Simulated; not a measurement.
# Optical spectrum of GaS (model structure), level by level

Settings are changed, step by step, from a base run on GaS (model structure). The cell was made here by substitution or stacking, whether or not such a phase is known.

Method: DFT, PBE, plane-wave PAW, default files, scalar-relativistic, independent-particle optical response without local fields.

**1. The structure**

The cell holds 4 atoms: 2 Ga and 2 S. Cell: a = 6.120 Å, b = 3.533 Å, c = 32.819 Å, α = 90.0°, β = 90.0°, γ = 30.0°. All Se replaced by S in a single layer of GaSe. Vacuum lies along c. The height across the vacuum is the one that the program set for its solve, not the one typed.

**2. Relaxation**

The structure was built or cut out here, so it is relaxed before any spectrum is computed.

This step: DFT, PBE, plane-wave PAW, default files, scalar-relativistic, relaxation.

Input file input.yaml:

```yaml
crystal:
  lattice:
    - [6.11977209, 0.0, 0.0]
    - [3.05988605, 1.76662603, 0.0]
    - [0.0, 0.0, 20.7757]
  atoms:
    - { symbol: Ga, position: [0.66666667, 0.0, 0.44718543] }
    - { symbol: Ga, position: [0.66666667, 0.0, 0.55281457] }
    - { symbol: S, position: [0.0, 0.0, 0.39147689] }
    - { symbol: S, position: [0.0, 0.0, 0.60852311] }
  periodic: [true, true, false]
kpoints:
  mp_grid: { grid: [15, 15, 1] }
scf:
  occupations: { method: fermi_dirac, width: 0.05 }
hamiltonian:
  xc: pbe
  pseudopotentials: { kind: paw }
output:
  forces: true
  stress: true
relax:
  f_tol: 0.02
  max_steps: 50
  cell: {}
```

On the command line:

```sh
$ dft run input.yaml --threads 4 --pin off --max-ram 8192MiB --backend cpu --events-out ev --progress --plain --runs-dir out
```

Numbers of over 12 decimals in the logs are rounded to 6 here.

Log:

```text
[...]
F+E_penalty+E_count = -9372.79503136 eV   max|allowed force component| = 8.693e-4 eV/Å   (the final SCF, on the basis selected at the relaxed cell)
  cell:  # Å, volume = 374.2858 Å³
    - [6.285461, -8.89472430626819e-9, 0.0]
    - [3.142731, 1.814456, 0.0]
    - [0.0, 0.0, 32.818574305708]
  atoms:
    - { symbol: Ga, position: [0.666667, 0.0, 0.278874] }
    - { symbol: Ga, position: [0.666667, 0.0, 0.354173] }
    - { symbol: S, position: [0, 0, 0.245862] }
    - { symbol: S, position: [0, 0, 0.387185] }
[key lines of the parts left out:]
SCF converged after 8 iterations
Free energy (F): -9372.795031 eV
Fermi energy:    -4.977546 eV
P = ½ c Tr σ = 0.0005 N/m
```

The job ended after 25 s (4 threads of Arm Neoverse V2, shared host; peak memory 0.76 GiB).

With the open boundary the program solves in a cell lengthened to 32.8 Å along the normal; volumes below are of that cell.

Step by step:

```tsv
step	energy less that of the first step (eV)	largest force component (eV/Å)	volume (Å³)
1	0.0000	3.0486	354.81
2	-0.3401	0.8108	370.66
3	-0.3842	0.3136	373.33
4	-0.3892	0.1260	374.35
5	-0.3900	0.0011	374.29
6*	-0.3909	0.0009	374.29
```

Relaxation steps marked * repeat the geometry before them on a plane-wave basis chosen anew for their cell, so energy and pressure can jump there.

Forces are held to the 12 operations that the run works with; a distortion that breaks them can't arise in this run.

```tsv
cell as run	before	after	change
a (Å)	6.120	6.285	+2.7 %
b (Å)	3.533	3.629	+2.7 %
```

The atoms that moved most (Å, along periodic axes as changes of fractional coordinates times the final cell, across vacuum about the mean position):

```tsv
atom	dx	dy	dz	length
Ga1	0.000	0.000	-0.138	0.138
Ga2	0.000	0.000	0.138	0.138
S4	0.000	0.000	0.064	0.064
S3	0.000	0.000	-0.064	0.064
```

Final coordinates:

```xyz
4
Lattice="6.2855 0.0000 0.0000 3.1427 1.8145 0.0000 0.0000 0.0000 32.8186" Properties=species:S:1:pos:R:3
Ga    4.1903    0.0000    9.1522
Ga    4.1903    0.0000   11.6235
S     0.0000    0.0000    8.0688
S     0.0000    0.0000   12.7069
```

The relaxation ends with a largest force component of 8.7e-4 eV/Å.

**3. Spectrum**

The spectrum is a sum over vertical transitions between filled and empty bands at the fixed density, so many empty bands are needed.

This step: DFT, PBE, plane-wave PAW, default files, scalar-relativistic, independent-particle optical response without local fields.

Input file input.yaml:

```yaml
crystal:
  lattice:
    - [6.2854612268, -8.9e-09, 0.0]
    - [3.142730616, 1.8144563612, 0.0]
    - [0.0, 0.0, 19.64]
  atoms:
    - { symbol: Ga, position: [0.6666666667, 0.0, 0.4370866701] }
    - { symbol: Ga, position: [0.6666666667, 0.0, 0.5629133299] }
    - { symbol: S, position: [0.0, 0.0, 0.3819234799] }
    - { symbol: S, position: [0.0, 0.0, 0.6180765201] }
kpoints:
  mp_grid: { grid: [14, 14, 1] }
scf:
  occupations: { method: fixed }
hamiltonian:
  xc: pbe
  pseudopotentials: { kind: paw }
output:
  optics:
    e_range: [0, 10]
    de: 0.05
    sigma: 0.1
    nscf_kmesh: { grid: [27, 27, 1] }
    bands: { spectra_wanted_up_to: 10 }
```

Log:

```text
[...]
Crystal: 4 atoms, lattice volume = 223.988 Å³
Basis set: ecut = 420 eV, 4325 PW (Γ)
Bands: 23, of which v1, the nominal top of the filled ones, is band 19 counted from 1 (18 counted from 0)
[...]
k-points: 24 of 196 (time reversal used)
[...]
SCF 1 converged in 9 iterations: F = -9372.795212 eV  dr2 = 5.30e-12
[...]
SCF converged after 9 iterations
Free energy (F): -9372.795212 eV
[...]
Fermi energy:    -1.646082 eV
[...]
(head of the table of spectra)
# eps_inf(xx yy zz) = 3.558566 3.558566 3.331756
# eps_inf_bands = all
# eps_inf_summed_bands(xx yy zz) = 3.524746 3.524746 3.294046
# eps_inf_completed(xx yy zz) = 3.558566 3.558566 3.331756
# k_sum = mesh_cells
# eps2_relative_error = 0.0086
# eps_inf_relative_error = 0.0039
# f_sum_n_eff(xx yy zz) = 16.459861 16.459861 16.171121 of n_electrons = 38.000000
# f_sum_n_eff_momentum_only(xx yy zz) = 18.835276 18.835276 18.350382
# n_bands = 44
# n_bands_set_by = photon_energy
# valid_up_to_ev = 14.416180
# evaluated_top_ev = 30.750000
# all_electron_strengths = true
# band_completion = completed
# lanczos_steps = 9
# wanted_up_to_ev = 10.000000
# change_inside_cells = 0.0002 (estimated)
```

The job ended after 44 s (4 threads; peak memory 1.5 GiB).

Read-outs, printed or worked out from the files:

* static polarisability along x: 3.999 Å
* onset (0.5 % absorbance, or the direct gap if higher): 3.051 eV
* strongest absorbance peak: 4.811 eV
* peak absorbance: 31.40 %
* least direct gap on the mesh: 2.472 eV
* bands summed: 44
* spectra valid up to: 14.42 eV
* program's estimate of the k-sum error in Im epsilon: 0.86 %
* electrons in the f-sum: 16.46

Table of absorbance of the free sheet, E ∥ x or y by photon energy; read off at these points:

```tsv
photon energy (eV)	absorbance of the free sheet, E ∥ x or y (%)
2.750	0
3.000	0.110
3.250	5.50
3.500	6.33
3.750	7.56
4.000	12.5
4.050	13.6
4.250	4.69
4.500	9.41
4.750	30.9
4.800	31.4
5.000	28.0
5.250	27.5
5.500	21.1
5.750	18.1
6.000	16.5
6.250	15.6
6.500	14.3
6.750	16.1
7.000	20.0
7.050	20.2
7.250	19.6
7.500	17.9
7.750	14.4
8.000	12.0
8.250	9.79
8.500	9.63
8.750	9.63
9.000	9.57
9.250	7.93
9.500	7.30
9.750	5.67
10.000	7.27
```

**4. Spin-orbit coupling**

Spin-orbit coupling splits p, d and f bands, most on heavy atoms, and doubles the states to solve for.

This step: DFT, PBE, plane-wave PAW, default files, with spin-orbit coupling, independent-particle optical response without local fields.

input.yaml, as its differences from that of step 3:

```diff
@@ -16,3 +16,6 @@
   xc: pbe
-  pseudopotentials: { kind: paw }
+  pseudopotentials: { kind: paw_fr }
+magnetization:
+  noncollinear: true
+  spin_orbit: true
 output:
```

Log:

```text
[...]
Crystal: 4 atoms, lattice volume = 223.988 Å³
Basis set: ecut = 420 eV, 4325 PW (Γ)
Bands: 46, of which v1, the nominal top of the filled ones, is band 38 counted from 1 (37 counted from 0)
[...]
k-points: 24 of 196 (time reversal used)
[...]
SCF 1 converged in 12 iterations: F = -9372.966915 eV  dr2 = 1.64e-12
[...]
SCF converged after 12 iterations
Magnetization: |M| = 0.0000 μB,  M = (+0.0000, +0.0000, +0.0000) μB
[...]
Free energy (F): -9372.966915 eV
[...]
Fermi energy:    -1.645100 eV
[...]
(head of the table of spectra)
# eps_inf(xx yy zz) = 3.559004 3.559004 3.331077
# eps_inf_bands = all
# eps_inf_summed_bands(xx yy zz) = 3.524586 3.524586 3.292578
# eps_inf_completed(xx yy zz) = 3.559004 3.559004 3.331077
# k_sum = mesh_cells
# eps2_relative_error = 0.0086
# eps_inf_relative_error = 0.0039
# f_sum_n_eff(xx yy zz) = 16.420998 16.420998 16.118955 of n_electrons = 38.000000
# f_sum_n_eff_momentum_only(xx yy zz) = 18.782362 18.782362 18.289854
# n_bands = 87
# n_bands_set_by = photon_energy
# valid_up_to_ev = 14.408954
# evaluated_top_ev = 30.900000
# all_electron_strengths = true
# band_completion = completed
# lanczos_steps = 9
# wanted_up_to_ev = 10.000000
# change_inside_cells = 0.0003 (estimated)
```

Run time: 5.3 min. Hardware: 4 threads; peak memory 4 GiB.

Numbers from this step:

- onset (0.5 % absorbance, or the direct gap if higher): 3.047 eV
- strongest absorbance peak: 4.813 eV
- peak absorbance: 31.44 %
- least direct gap on the mesh: 2.469 eV
- bands summed: 87
- spectra valid up to: 14.41 eV
- electrons in the f-sum: 16.42

The runs together. The absorbance of the free sheet by photon energy; read off at these points:

```tsv
photon energy (eV)	base run (%)	spin-orbit coupling (%)
2.250	0	0
2.500	0	0.00878
2.750	0	0.00829
3.000	0.110	0.129
3.250	5.50	5.41
3.500	6.33	6.35
3.750	7.56	7.58
4.000	12.5	12.5
4.050	13.6	13.6
4.250	4.69	4.76
4.500	9.41	9.41
4.750	30.9	30.9
4.800	31.4	31.4
5.000	28.0	28.1
5.250	27.5	27.4
5.500	21.1	21.1
5.750	18.1	18.2
6.000	16.5	16.9
6.250	15.6	15.1
6.500	14.3	14.4
6.750	16.1	16.2
7.000	20.0	19.9
7.050	20.2	20.2
7.100	20.1	20.3
7.250	19.6	19.5
7.500	17.9	17.9
7.750	14.4	14.4
8.000	12.0	12.1
8.250	9.79	9.80
8.500	9.63	9.65
8.750	9.63	9.64
9.000	9.57	9.59
9.250	7.93	7.93
9.500	7.30	7.29
9.750	5.67	5.69
10.000	7.27	7.29
```

The static polarisability stays at 4.00 Å, the least direct gap stays at 2.47 eV, the onset stays at 3.05 eV and the strongest peak stays at 4.81 eV, at 7.3 times the base run's time.

**5. Line width, 0.2 eV**

Only the lines' width or shape changes, not the transitions.

This step: DFT, PBE, plane-wave PAW, default files, scalar-relativistic, independent-particle optical response without local fields.

input.yaml, as its differences from that of step 4:

```diff
@@ -16,6 +16,3 @@
   xc: pbe
-  pseudopotentials: { kind: paw_fr }
-magnetization:
-  noncollinear: true
-  spin_orbit: true
+  pseudopotentials: { kind: paw }
 output:
@@ -24,3 +21,3 @@
     de: 0.05
-    sigma: 0.1
+    sigma: 0.2
     nscf_kmesh: { grid: [27, 27, 1] }
```

Log:

```text
[...]
Crystal: 4 atoms, lattice volume = 223.988 Å³
Basis set: ecut = 420 eV, 4325 PW (Γ)
Bands: 23, of which v1, the nominal top of the filled ones, is band 19 counted from 1 (18 counted from 0)
[...]
k-points: 24 of 196 (time reversal used)
[...]
SCF 1 converged in 9 iterations: F = -9372.795212 eV  dr2 = 5.30e-12
[...]
SCF converged after 9 iterations
Free energy (F): -9372.795212 eV
[...]
Fermi energy:    -1.646082 eV
[...]
(head of the table of spectra)
# eps_inf(xx yy zz) = 3.560045 3.560045 3.333294
# eps_inf_bands = all
# eps_inf_summed_bands(xx yy zz) = 3.527368 3.527368 3.297098
# eps_inf_completed(xx yy zz) = 3.560045 3.560045 3.333294
# k_sum = mesh_cells
# eps2_relative_error = 0.0055
# eps_inf_relative_error = 0.0039
# f_sum_n_eff(xx yy zz) = 16.538759 16.538759 16.262316 of n_electrons = 38.000000
# f_sum_n_eff_momentum_only(xx yy zz) = 18.933907 18.933907 18.481240
# n_bands = 45
# n_bands_set_by = photon_energy
# valid_up_to_ev = 14.570696
# evaluated_top_ev = 31.600000
# all_electron_strengths = true
# band_completion = completed
# lanczos_steps = 9
# wanted_up_to_ev = 10.000000
# change_inside_cells = 0.0002 (estimated)
```

Elapsed: 45 s, on 4 threads; peak memory 1.5 GiB; 2.9 min of CPU time.

This step gave:

```
static polarisability along x                         : 4.001 Å
onset (0.5 % absorbance, or the direct gap if higher) : 2.957 eV
strongest absorbance peak                             : 4.870 eV
peak absorbance                                       : 29.72 %
least direct gap on the mesh                          : 2.472 eV
bands summed                                          : 45
spectra valid up to                                   : 14.57 eV
program's estimate of the k-sum error in Im epsilon   : 0.55 %
electrons in the f-sum                                : 16.54
```

The runs together. The absorbance of the free sheet by photon energy; read off at these points:

```tsv
photon energy (eV)	base run (%)	line width, 0.2 eV (%)
2.500	0	0
2.750	0	0.0128
3.000	0.110	0.824
3.250	5.50	4.57
3.500	6.33	6.39
3.750	7.56	7.97
4.000	12.5	11.0
4.050	13.6	11.0
4.250	4.69	7.40
4.500	9.41	13.5
4.750	30.9	28.2
4.800	31.4	29.3
4.850	31.2	29.7
5.000	28.0	28.9
5.250	27.5	26.9
5.500	21.1	21.9
5.750	18.1	18.5
6.000	16.5	16.9
6.250	15.6	15.2
6.500	14.3	14.6
6.750	16.1	16.7
7.000	20.0	19.4
7.050	20.2	19.6
7.250	19.6	19.5
7.500	17.9	17.6
7.750	14.4	14.7
8.000	12.0	12.2
8.250	9.79	10.1
8.500	9.63	9.71
8.750	9.63	9.70
9.000	9.57	9.33
9.250	7.93	8.08
9.500	7.30	6.94
9.750	5.67	6.01
10.000	7.27	7.37
```

The static polarisability stays at 4.00 Å, the least direct gap stays at 2.47 eV, the onset goes from 3.05 to 2.96 eV and the strongest peak goes from 4.81 to 4.87 eV, at about the same cost.

**6. One more variant**

In this try the input is made faulty on purpose, to show what that does.

input.yaml, as its differences from that of step 5:

```diff
@@ -14,2 +14,3 @@
   occupations: { method: fixed }
+  max_iter: 60
 hamiltonian:
@@ -21,3 +22,3 @@
     de: 0.05
-    sigma: 0.2
+    sigma: "0.1 nm"
     nscf_kmesh: { grid: [27, 27, 1] }
```

Log:

```text
Error: YAML parse error: error: line 23 column 12: expected [energy], got [length] (`nm`)
  --> <input>:23:12
   |
21 |     e_range: [0, 10]
22 |     de: 0.05
23 |     sigma: "0.1 nm"
   |            ^ expected [energy], got [length] (`nm`)
24 |     nscf_kmesh: { grid: [27, 27, 1] }
25 |     bands: { spectra_wanted_up_to: 10 }
   |
```

Run time: 0.02 s. Hardware: 4 threads; peak memory 0.022 GiB.

The run ended with an error.

The program's message: “Error: YAML parse error: error: line 23 column 12: expected [energy], got [length] (`nm`)”

The change that led to it: output.optics.sigma = "0.1 nm".

The cure is to go back to the base run's input.

**7. Functional LDA**

Another local or semilocal functional on the same cell shows how much of the result is the choice of functional.

This step: DFT, LDA, plane-wave PAW, default files, scalar-relativistic, independent-particle optical response without local fields.

input.yaml, as its differences from that of step 6:

```diff
@@ -14,5 +14,4 @@
   occupations: { method: fixed }
-  max_iter: 60
 hamiltonian:
-  xc: pbe
+  xc: lda
   pseudopotentials: { kind: paw }
@@ -22,3 +21,3 @@
     de: 0.05
-    sigma: "0.1 nm"
+    sigma: 0.1
     nscf_kmesh: { grid: [27, 27, 1] }
```

Log:

```text
[...]
Crystal: 4 atoms, lattice volume = 223.988 Å³
Basis set: ecut = 420 eV, 4325 PW (Γ)
Bands: 23, of which v1, the nominal top of the filled ones, is band 19 counted from 1 (18 counted from 0)
[...]
k-points: 24 of 196 (time reversal used)
[...]
SCF 1 converged in 10 iterations: F = -9155.446477 eV  dr2 = 4.15e-13
[...]
SCF converged after 10 iterations
Free energy (F): -9155.446477 eV
[...]
Fermi energy:    -1.864949 eV
[...]
(head of the table of spectra)
# eps_inf(xx yy zz) = 3.714699 3.714699 3.444367
# eps_inf_bands = all
# eps_inf_summed_bands(xx yy zz) = 3.681181 3.681181 3.407186
# eps_inf_completed(xx yy zz) = 3.714699 3.714699 3.444367
# k_sum = mesh_cells
# eps2_relative_error = 0.0095
# eps_inf_relative_error = 0.0039
# f_sum_n_eff(xx yy zz) = 16.473023 16.473023 16.195299 of n_electrons = 38.000000
# f_sum_n_eff_momentum_only(xx yy zz) = 18.947504 18.947504 18.482339
# n_bands = 44
# n_bands_set_by = photon_energy
# valid_up_to_ev = 14.508323
# evaluated_top_ev = 30.850000
# all_electron_strengths = true
# band_completion = completed
# lanczos_steps = 9
# wanted_up_to_ev = 10.000000
# change_inside_cells = 0.0002 (estimated)
```

The job ended after 45 s (4 threads; peak memory 1.5 GiB).

Numbers from this step:

* static polarisability along x: 4.243 Å
* onset (0.5 % absorbance, or the direct gap if higher): 2.893 eV
* strongest absorbance peak: 4.648 eV
* peak absorbance: 32.30 %
* least direct gap on the mesh: 2.299 eV
* bands summed: 44
* spectra valid up to: 14.51 eV
* program's estimate of the k-sum error in Im epsilon: 0.95 %
* electrons in the f-sum: 16.47

(Continued in part 2 of 2.)

[Logs are printed without paths, hosts, clocks, repeated set-up lines and the standing remarks that a program may print on its own settings, such as how far it seeks lower states.]

[Hosts, paths, dates, database ids (printed as entryN), source tags and the programs' standing remarks are cut or masked in the printed files.]
